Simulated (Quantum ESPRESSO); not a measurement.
# Phonon transport in AlP (F-43m) with pw.x and phono3py, part 3 of 5

Aim: the lattice thermal conductivity of AlP, from forces on displaced supercells.

Quantum ESPRESSO 7.5; DFT PBE, scalar-relativistic, plane waves, GBRV ultrasoft pseudopotentials.

So far. Step 2 (A first coarse run): The start is under 2.7 GPa at this level and looks like an insulator or semiconductor on this mesh. Step 3 (Relaxation): After the last step pw.x solved the final cell once more on a basis chosen for it, which moves the energy without moving the atoms. The relaxed cell has a = 5.505 Å (conventional setting).

The database entry behind the starting cell differs from later determinations by our own check (0.1 to 0.3 % short, probably kX units), so it need not match the best structure at ambient conditions.

### Step 4. Self-consistent run

A tight ground state at this cell gives the energy of this member; its pressure is the stress at this cutoff, which can carry an offset from the finite basis.

The input, scf.in:

```
&control
   calculation = 'scf'
   prefix = 'x'
   outdir = './tmp'
   pseudo_dir = './pseudo'
   tprnfor = .true.
   tstress = .true.
/
&system
   ibrav = 0
   nat = 2
   ntyp = 2
   ecutwfc = 40.0
   ecutrho = 240.0
   occupations = 'fixed'
   nbnd = 6
/
&electrons
   conv_thr = 1.0d-12
   mixing_beta = 0.7
   electron_maxstep = 100
/
ATOMIC_SPECIES
 Al     26.9815  Al.upf
 P      30.9738  P.upf
CELL_PARAMETERS angstrom
     0.000000000    2.753000000    2.753000000
     2.753000000    0.000000000    2.753000000
     2.753000000    2.753000000    0.000000000
ATOMIC_POSITIONS crystal
 Al     0.000000000   0.000000000   0.000000000
 P      0.250000000   0.250000000   0.250000000
K_POINTS automatic
 8 8 8 0 0 0
```

The run is started by

```sh
OMP_NUM_THREADS=1 mpirun -n 8 pw.x -nk 8 -in scf.in > scf.out
```

What it wrote:

```text
[banner, memory and clock lines left out]
Program PWSCF v.7.5

     Message from routine setup:
     using ibrav=0 with symmetry is DISCOURAGED, use correct ibrav instead

     G-vector sticks info

     bravais-lattice index     =            0
     lattice parameter (alat)  =       7.3573  a.u.
     unit-cell volume          =     281.6082 (a.u.)^3
     number of atoms/cell      =            2
     number of atomic types    =            2
     number of electrons       =         8.00
     number of Kohn-Sham states=            6
     kinetic-energy cutoff     =      40.0000  Ry
     charge density cutoff     =     240.0000  Ry
     scf convergence threshold =      1.0E-12
     mixing beta               =       0.7000
     number of iterations used =            8  plain     mixing
     Exchange-correlation=  SLA  PW   PBX  PBC
                           (   1   4   3   4   0   0   0)

     celldm(1)=   7.357327  celldm(2)=   0.000000  celldm(3)=   0.000000
     celldm(4)=   0.000000  celldm(5)=   0.000000  celldm(6)=   0.000000

     crystal axes: (cart. coord. in units of alat)
               a(1) = (   0.000000   0.707107   0.707107 )
               a(2) = (   0.707107   0.000000   0.707107 )
               a(3) = (   0.707107   0.707107   0.000000 )

     reciprocal axes: (cart. coord. in units 2 pi/alat)
               b(1) = ( -0.707107  0.707107  0.707107 )
               b(2) = (  0.707107 -0.707107  0.707107 )
               b(3) = (  0.707107  0.707107 -0.707107 )

     PseudoPot. # 1 for Al read from file:
     ./pseudo/Al.upf
     Pseudo is Ultrasoft + core correction, Zval =  3.0
     Using radial grid of  893 points,  3 beta functions with:
                l(1) =   0
                l(2) =   1
                l(3) =   2
     Q(r) pseudized with  8 coefficients,  rinner =    0.900   0.900   0.900
                                                       0.900   0.900

     PseudoPot. # 2 for P  read from file:
     ./pseudo/P.upf
     Pseudo is Ultrasoft + core correction, Zval =  5.0
     Using radial grid of  903 points,  6 beta functions with:
                l(1) =   0
                l(2) =   0
                l(3) =   1
                l(4) =   1
                l(5) =   2
                l(6) =   2
     Q(r) pseudized with  8 coefficients,  rinner =    1.300   1.300   1.300
                                                       1.300   1.300

     atomic species   valence    mass     pseudopotential
     Al                3.00    26.98150     Al( 1.00)
     P                 5.00    30.97380     P ( 1.00)

     24 Sym. Ops. (no inversion) found

   Cartesian axes

     site n.     atom                  positions (alat units)
         1        Al     tau(   1) = (   0.0000000   0.0000000   0.0000000  )
         2        P      tau(   2) = (   0.3535534   0.3535534   0.3535534  )

     number of k points=    29
                       cart. coord. in units 2pi/alat
        k(    1) = (   0.0000000   0.0000000   0.0000000), wk =   0.0039062
        k(    2) = (   0.0883883   0.0883883  -0.0883883), wk =   0.0312500
        k(    3) = (   0.1767767   0.1767767  -0.1767767), wk =   0.0312500
        k(    4) = (   0.2651650   0.2651650  -0.2651650), wk =   0.0312500
        k(    5) = (  -0.3535534  -0.3535534   0.3535534), wk =   0.0156250
        k(    6) = (   0.1767767   0.0000000   0.0000000), wk =   0.0234375
        k(    7) = (   0.2651650   0.0883883  -0.0883883), wk =   0.0937500
        k(    8) = (   0.3535534   0.1767767  -0.1767767), wk =   0.0937500
        k(    9) = (  -0.2651650  -0.4419417   0.4419417), wk =   0.0937500
        k(   10) = (  -0.1767767  -0.3535534   0.3535534), wk =   0.0937500
        k(   11) = (  -0.0883883  -0.2651650   0.2651650), wk =   0.0937500
        k(   12) = (   0.0000000  -0.1767767   0.1767767), wk =   0.0468750
        k(   13) = (   0.3535534   0.0000000   0.0000000), wk =   0.0234375
        k(   14) = (   0.4419417   0.0883883  -0.0883883), wk =   0.0937500
        k(   15) = (  -0.1767767  -0.5303301   0.5303301), wk =   0.0937500
        k(   16) = (  -0.0883883  -0.4419417   0.4419417), wk =   0.0937500
[...]
k(   22) = (   0.3535534   0.1767767   0.0000000), wk =   0.0937500
        k(   23) = (  -0.2651650  -0.4419417   0.6187184), wk =   0.1875000
        k(   24) = (  -0.1767767  -0.3535534   0.5303301), wk =   0.0937500
        k(   25) = (  -0.1767767  -0.5303301   0.7071068), wk =   0.0937500
        k(   26) = (  -0.0883883  -0.4419417   0.6187184), wk =   0.1875000
        k(   27) = (   0.0000000  -0.3535534   0.5303301), wk =   0.0937500
        k(   28) = (  -0.7071068   0.1767767  -0.0000000), wk =   0.0468750
        k(   29) = (  -0.7071068   0.3535534   0.0000000), wk =   0.0234375

     Dense  grid:    17573 G-vectors     FFT dimensions: (  40,  40,  40)

     Smooth grid:     9577 G-vectors     FFT dimensions: (  30,  30,  30)

     Initial potential from superposition of free atoms

     starting charge       7.9974, renormalised to       8.0000
     Starting wfcs are    8 randomized atomic wfcs

     per-process dynamical memory:    20.6 Mb

     Self-consistent Calculation

     iteration #  1     ecut=    40.00 Ry     beta= 0.70
     Davidson diagonalization with overlap
     ethr =  1.00E-02,  avg # of iterations =  3.4

     total energy              =     -22.29626918 Ry
     estimated scf accuracy    <       0.09097530 Ry

     iteration #  2     ecut=    40.00 Ry     beta= 0.70
     Davidson diagonalization with overlap
     ethr =  1.14E-03,  avg # of iterations =  2.0

     total energy              =     -22.31548364 Ry
     estimated scf accuracy    <       0.01412969 Ry

     iteration #  3     ecut=    40.00 Ry     beta= 0.70
     Davidson diagonalization with overlap
     ethr =  1.77E-04,  avg # of iterations =  2.7

     total energy              =     -22.31770994 Ry
     estimated scf accuracy    <       0.00054466 Ry

     iteration #  4     ecut=    40.00 Ry     beta= 0.70
     Davidson diagonalization with overlap
     ethr =  6.81E-06,  avg # of iterations =  4.7

     total energy              =     -22.31775815 Ry
     estimated scf accuracy    <       0.00005723 Ry

     iteration #  5     ecut=    40.00 Ry     beta= 0.70
     Davidson diagonalization with overlap
     ethr =  7.15E-07,  avg # of iterations =  4.6

     total energy              =     -22.31778312 Ry
     estimated scf accuracy    <       0.00000046 Ry

     iteration #  6     ecut=    40.00 Ry     beta= 0.70
     Davidson diagonalization with overlap
     ethr =  5.78E-09,  avg # of iterations =  5.7

     total energy              =     -22.31778585 Ry
     estimated scf accuracy    <       0.00000001 Ry

     iteration #  7     ecut=    40.00 Ry     beta= 0.70
     Davidson diagonalization with overlap
     ethr =  1.53E-10,  avg # of iterations =  4.1

     total energy              =     -22.31778585 Ry
     estimated scf accuracy    <          5.7E-09 Ry

     iteration #  8     ecut=    40.00 Ry     beta= 0.70
     Davidson diagonalization with overlap
     ethr =  7.11E-11,  avg # of iterations =  2.1

     total energy              =     -22.31778586 Ry
     estimated scf accuracy    <          1.4E-10 Ry

     iteration #  9     ecut=    40.00 Ry     beta= 0.70
     Davidson diagonalization with overlap
     ethr =  1.69E-12,  avg # of iterations =  4.4

     total energy              =     -22.31778586 Ry
     estimated scf accuracy    <          1.5E-12 Ry

     iteration # 10     ecut=    40.00 Ry     beta= 0.70
     Davidson diagonalization with overlap
     ethr =  1.00E-13,  avg # of iterations =  2.6

     End of self-consistent calculation

          k = 0.0000 0.0000 0.0000 (  1243 PWs)   bands (ev):

    -6.6099   4.7761   4.7761   4.7761   7.8358   9.2808

          k = 0.0884 0.0884-0.0884 (  1215 PWs)   bands (ev):

    -6.4421   3.5550   4.6294   4.6294   8.3096   9.5581

          k = 0.1768 0.1768-0.1768 (  1215 PWs)   bands (ev):

    -5.9709   1.6354   4.3373   4.3373   7.9769   9.8721

          k = 0.2652 0.2652-0.2652 (  1203 PWs)   bands (ev):

    -5.3407   0.0292   4.1030   4.1030   7.6096   9.7121

          k =-0.3536-0.3536 0.3536 (  1194 PWs)   bands (ev):

    -4.9866  -0.6624   4.0178   4.0178   7.4760   9.5799

          k = 0.1768 0.0000 0.0000 (  1219 PWs)   bands (ev):

    -6.3858   3.6521   4.3135   4.3135   8.6737   8.9533

          k = 0.2652 0.0884-0.0884 (  1217 PWs)   bands (ev):

    -6.0134   2.1750   3.9507   4.0131   8.4442   9.4071

          k = 0.3536 0.1768-0.1768 (  1205 PWs)   bands (ev):

    -5.4204   0.5512   3.5751   3.7426   8.2101   9.6007

          k =-0.2652-0.4419 0.4419 (  1204 PWs)   bands (ev):

    -4.9206  -0.4598   3.2116   3.7568   8.1060   9.4343

          k =-0.1768-0.3536 0.3536 (  1199 PWs)   bands (ev):

    -5.0450  -0.2267   3.0672   3.9797   8.2503   9.5512

          k =-0.0884-0.2652 0.2652 (  1205 PWs)   bands (ev):

    -5.6341   1.0579   3.2184   4.3297   8.5932   9.8612

          k = 0.0000-0.1768 0.1768 (  1217 PWs)   bands (ev):

    -6.1718   2.5986   3.7885   4.6290   8.8526   9.4339

          k = 0.3536 0.0000 0.0000 (  1198 PWs)   bands (ev):

    -5.7508   1.8916   3.5107   3.5107   7.6235   8.8218

          k = 0.4419 0.0884-0.0884 (  1216 PWs)   bands (ev):

    -5.2488   0.8335   2.9183   3.2507   7.5339   8.7370

          k =-0.1768-0.5303 0.5303 (  1209 PWs)   bands (ev):

    -4.7302  -0.0659   2.1667   3.2520   7.5744  10.0220

          k =-0.0884-0.4419 0.4419 (  1194 PWs)   bands (ev):

    -4.6496  -0.1648   1.7469   3.5108   7.8929  10.8223

          k = 0.0000-0.3536 0.3536 (  1203 PWs)   bands (ev):

[...]
k = 0.5303-0.0000 0.0000 (  1206 PWs)   bands (ev):

[...]
k =-0.0884-0.6187 0.6187 (  1205 PWs)   bands (ev):

[...]
k = 0.0000-0.5303 0.5303 (  1202 PWs)   bands (ev):

[...]
k =-0.7071 0.0000 0.0000 (  1186 PWs)   bands (ev):

[...]
k = 0.3536 0.1768 0.0000 (  1210 PWs)   bands (ev):

[...]
k =-0.2652-0.4419 0.6187 (  1204 PWs)   bands (ev):

[...]
k =-0.1768-0.3536 0.5303 (  1198 PWs)   bands (ev):

[...]
k =-0.1768-0.5303 0.7071 (  1210 PWs)   bands (ev):

    -4.7742   0.2136   2.3239   2.8272   7.7849   8.6538

          k =-0.0884-0.4419 0.6187 (  1203 PWs)   bands (ev):

    -4.4339  -0.1253   1.6649   2.6641   8.1680   9.9639

          k = 0.0000-0.3536 0.5303 (  1195 PWs)   bands (ev):

    -4.5527   0.0053   1.5166   2.9806   8.6157  10.3381

          k =-0.7071 0.1768-0.0000 (  1196 PWs)   bands (ev):

    -4.3240  -0.3096   2.1836   2.3255   7.4562   8.3321

          k =-0.7071 0.3536 0.0000 (  1216 PWs)   bands (ev):

    -4.3004  -0.1008   1.6867   2.0261   9.1037  10.5567

     highest occupied, lowest unoccupied level (ev):     4.7761    6.4067

!    total energy              =     -22.31778586 Ry
     estimated scf accuracy    <          1.9E-13 Ry

     The total energy is the sum of the following terms:
     one-electron contribution =       3.30919198 Ry
     hartree contribution      =       1.88940171 Ry
     xc contribution           =     -10.22216576 Ry
     ewald contribution        =     -17.29421378 Ry

     convergence has been achieved in  10 iterations

     Forces acting on atoms (cartesian axes, Ry/au):

     atom    1 type  1   force =    -0.00000000    0.00000000    0.00000000
     atom    2 type  2   force =     0.00000000   -0.00000000   -0.00000000

     Total force =     0.000000     Total SCF correction =     0.000000

     Computing stress (Cartesian axis) and pressure

          total   stress  (Ry/bohr**3)                   (kbar)     P=       -0.22
  -0.00000153   0.00000000   0.00000000           -0.22        0.00        0.00
   0.00000000  -0.00000153  -0.00000000            0.00       -0.22       -0.00
   0.00000000  -0.00000000  -0.00000153            0.00       -0.00       -0.22

     XML data file, charge density, pseudopotentials, collected wavefunctions
```

It took 2.7 s on 8 MPI ranks of Intel Xeon 6975P-C (Granite Rapids), shared host.

Numbers from this step:

```yaml
volume_per_atom: 20.87 Å³
pressure: -0.02200 GPa
gap_on_the_k_mesh: 1.631 eV
```

On a basis chosen for the relaxed cell the pressure is -0.022 GPa, small enough for phonons.

(Part 3 of 5 ends here.)

[Logs are printed without paths, hosts, clocks, repeated set-up lines and the standing remarks that a program may print on its own settings, such as how far it seeks lower states.]

[Hosts, paths, dates, database ids (printed as entryN), source tags and the programs' standing remarks are cut or masked in the printed files.]

[A step with changed settings may run another functional than the one named; its input shows which.]

[Of the runs on displaced cells, only some may be shown.]
